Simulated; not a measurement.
# The vacancy V_Sr in SrO (Fm-3m) at charge −2, part 2 of 2

Wanted: the geometry of V_Sr at charge −2 in SrO (Fm-3m), and the states that it brings. We take a cell of 64 host atoms with 1 Sr taken out.

Plane-wave PAW DFT, r2SCAN; relaxation and single points of a defect supercell at fixed charge in a uniform background.

So far: The starting structure; Relaxation, r2SCAN.

## (3) Single point on the relaxed structure

Level of this step: plane-wave PAW DFT, r2SCAN; single point of a charged defect supercell on the structure relaxed with r2SCAN; PAW set soft_1.

The relaxed structure is kept and the sampling changed to a 2×2×2 shifted mesh. This run also reports how far each state near the gap is spread.

The sampling is now a 2×2×2 shifted mesh.

File qm2.point/input.yaml:

```yaml
crystal:
  checkpoint: "../qm2.relax.run"
  host: checkpoint
total_charge: -2
basis:
  ecutwfc: 500
  xc_grid: 2
hamiltonian:
  xc: r2scan
  pseudopotentials: { kind: paw, paw: { folder: soft_1 } }
kpoints:
  mp_grid: { grid: [2, 2, 2], shift: [0.5, 0.5, 0.5] }
scf:
  occupations: { method: fermi_dirac, width: 0.01 }
  max_iter: 100
output:
  forces: true
  eigenvalues: true
  charged_corrections:
    epsilon: 3.86
    static_epsilon: 21.43
    defect_position: [0.25, 0.5, 0.5]
  eigenstates: { localisation: true }
  populations: true
checkpoint:
  read: "../qm2.relax.run"
  write: "../qm2.point.run"
  compress: false
  write_wavefunctions: false
  write_every: 100000
```

Launch:

```
dft run input.yaml --threads 4 --pin off --max-ram 15073MiB --backend cpu --events-out ev --progress --plain --runs-dir out
```

Numbers of over 12 decimals in the logs are rounded to 6 here.

Output:

```text
[...]
crystal.checkpoint: the structure is that of <dir>, a `relax` run, at its step 4: its result, under r2scan at a charge of -2 e; 63 atoms read, 0 with a starting moment; crystal.structure_sha256 for this input is
[...]
Crystal: 63 atoms, lattice volume = 1099.279 Å³
Basis set: ecut = 500 eV, 28017 PW (Γ), exchange–correlation on 160×160×160 points (8 copies of the dense FFT grid, shifted against one another)
Bands: 315, of which v1, the nominal top of the filled ones, is band 252 counted from 1 (251 counted from 0)
Symmetry: 1 space group operations
[...]
k-points: 4 of 8 (time reversal used)
[...]
SCF iter   5: F=-128488.249468 eV  HF=-128488.249468 eV  |F-HF|=9.24e-9  |Δ(HF+E_count)|=   6.81e-9  Δρ=1.59e-6  dr2=2.62e-8  dr2_τ=7.23e-10  ethr=1.98e-11  ⟨swp⟩=4.0  Hψ=3616  notcnv=0
SCF 1 converged in 5 iterations: F = -128488.249468 eV  dr2 = 2.62e-8
[...]
SCF converged after 5 iterations
Free energy (F): -128488.249468 eV
[...]
Internal energy: -128488.249468 eV  (E = F + TS)
E sigma→0 (E₀):  -128488.249468 eV
Fermi energy:    9.506544 eV
[...]
--- Forces (eV/Å), atoms counted from 1 ---
  atom   1  Sr    -0.00590872     0.00130463     0.00027315
  atom   2  Sr    -0.00987231    -0.00198916     0.00256665
  [... 1 atom left out ...]
  atom   4  Sr     0.00146067    -0.00292309     0.00199110
  [... 11 atoms left out ...]
  atom  16  O     -0.00179334     0.01671971    -0.00294731
  atom  17  Sr     0.00162281     0.00325866     0.00041335
  [... 5 atoms left out ...]
  atom  23  O     -0.00829493     0.00260582     0.01124191
  [... 4 atoms left out ...]
  atom  28  O      0.01378305    -0.00473731     0.00284598
  [... 1 atom left out ...]
  atom  30  O     -0.00511245    -0.00336504    -0.00869518
  atom  31  O     -0.00329883    -0.01328568    -0.00215921
  [... 9 atoms left out ...]
  atom  41  Sr     0.00386351     0.00072584     0.00168824
  [... 6 atoms left out ...]
  atom  48  Sr     0.00521417     0.00304324     0.00118473
  [... 11 atoms left out ...]
  atom  60  O     -0.01861853    -0.00453775    -0.00275426
  [... 3 atoms left out ...]
  max |Σ_I F_I| component: 3.16e-2 eV/Å
--- Charged-cell corrections in eV (Makov–Payne, q = -2.000 e, ε = 3.860 of the electrons, 21.430 with the ions) ---
[...]
E_corr1          = +2.051147  (monopole, q²α_M/2εL)
  F Makov-Payne    = n/a  (the rows are of the electrons' constant alone; dft place-levels tells what screens the charge)
[...]
--- Band table (eV) ---
[...]
[... further k-points left out ...]
--- Löwdin populations: 63 sites ---
  site symbol       q [e]
     0     Sr      8.3357
     1     Sr      8.3357
  [... 1 atom left out ...]
     3     Sr      8.3300
  [... 11 atoms left out ...]
    15      O      7.3921
    16     Sr      8.3299
  [... 5 atoms left out ...]
    22      O      7.3920
  [... 4 atoms left out ...]
    27      O      7.3920
  [... 1 atom left out ...]
    29      O      7.3920
    30      O      7.3921
  [... 9 atoms left out ...]
    40     Sr      8.3300
  [... 6 atoms left out ...]
    47     Sr      8.3299
  [... 11 atoms left out ...]
    59      O      7.3921
  [... 3 atoms left out ...]
  spilling = 0.018601 (of n_electrons = 504.000000)
```

The job ended after 2.8 min (4 threads of Arm Neoverse V2, shared host; peak memory 7.4 GiB; 11 min of CPU time).

In the SCF lines HF is the Harris–Foulkes energy and dr2 the Hartree energy of the density residual, in eV; the loop may stop once dr2 is under the threshold and the program's other checks hold. Hψ counts applications of the Hamiltonian.

Under r2SCAN at a 2×2×2 shifted mesh the largest force component on this structure is 0.02 eV/Å.

From eigenstates.tsv, first k-point; energies on the run's zero. The participation number counts the atoms that a state is spread over, of 63; bands count from 0.

```tsv
spin	band	energy (eV)	occupation	participation	largest share on	share
both	246	7.027	2.00	23.0	O31	0.07
both	247	7.027	2.00	23.0	O28	0.07
both	248	7.054	2.00	20.5	O30	0.07
both	249	7.137	2.00	9.1	O30	0.13
both	250	7.475	2.00	6.1	O31	0.24
both	251	7.476	2.00	6.0	O28	0.24
both	252	11.540	0.00	55.9	Sr34	0.03
both	253	11.542	0.00	55.6	Sr34	0.03
both	254	11.543	0.00	55.5	Sr34	0.03
both	255	12.074	0.00	54.2	Sr4	0.02
both	256	12.123	0.00	54.3	Sr20	0.03
```

Under r2SCAN at the first k-point of a 2×2×2 shifted mesh, the highest filled state is spread over 6 of 63 atoms, and the lowest empty one, 4.06 eV above it, is spread over 56 of 63 atoms.

Löwdin populations of the atoms near the centre, and their excess over far atoms of the same element, which can also hold differences between inequivalent host sites (the log counts sites from 0):

```tsv
atom	distance from the centre (Å)	electrons	excess
O23	2.76	7.392	0.011
O16	2.76	7.392	0.011
O60	2.76	7.392	0.011
O28	2.76	7.392	0.011
O31	2.76	7.392	0.011
O30	2.77	7.392	0.011
Sr4	3.54	8.330	-0.006
Sr48	3.54	8.330	-0.006
```

From the caveats of place-levels on the r2SCAN run of this state at a 2×2×2 shifted mesh, each cut to its opening words:

- charge −2: it parts from the run at its places by a charge that spreads by about 2.7 Å along one vector (1.8 Å or more is wide), by its potential at epsilon 3.86, taken [...]

## (4) Summary of results

```json
{"charge": "−2", "total moment": "none, the run has no spin polarisation", "energy gained in the first finished relaxation of this state as set up": "2.42 eV, from the randomly displaced start", "largest displacement from the ideal sites": "0.18 Å", "atoms nearest to the centre": "O 2.76, O 2.76, O 2.76, O 2.76, O 2.76, O 2.77 Å", "highest filled state at the first k-point": "spread over 6 of 63 atoms", "lowest empty state at the first k-point": "4.06 eV above it, spread over 56 of 63 atoms"}
```

In words: At charge −2 the cell relaxes by 2.42 eV from its start (a figure that depends in part on that start) in its first finished relaxation; after the last one (r2SCAN) atoms stand up to 0.18 Å from the ideal sites; at the first k-point the highest filled state is spread over 6 of 63 atoms and the lowest empty one lies 4.06 eV above it. place-levels (r2SCAN) holds charge −2 at 0 μB, and puts (−1/−2) at 0.53 eV above the valence top, with a gap of 3.80 eV. The energy fell by 2.421 eV from the randomly displaced start; against the sites as typed, O60 ends farthest off, by 0.18 Å, once the mean shift is taken out. Against a neutral run at the same places, place-levels reads the difference in charge as wide (2.72 Å where it is widest against the cell, wide from 1.79 Å); the carrier so read can be that of either run. What this leaves open: r2SCAN makes the gap too small and tends to spread out bound carriers.

[Logs are printed without paths, hosts, clocks, repeated set-up lines and the standing remarks that a program may print on its own settings, such as how far it seeks lower states.]

[Hosts, paths, dates, database ids (printed as entryN), source tags and the programs' standing remarks are cut or masked in the printed files.]

[A defect's name tells the site on which it was built; relaxed atoms can leave that site.]

[For some hosts the program warned that the k-mesh of the response run may be too coarse for force constants and the static dielectric constant; such warnings are not shown here.]
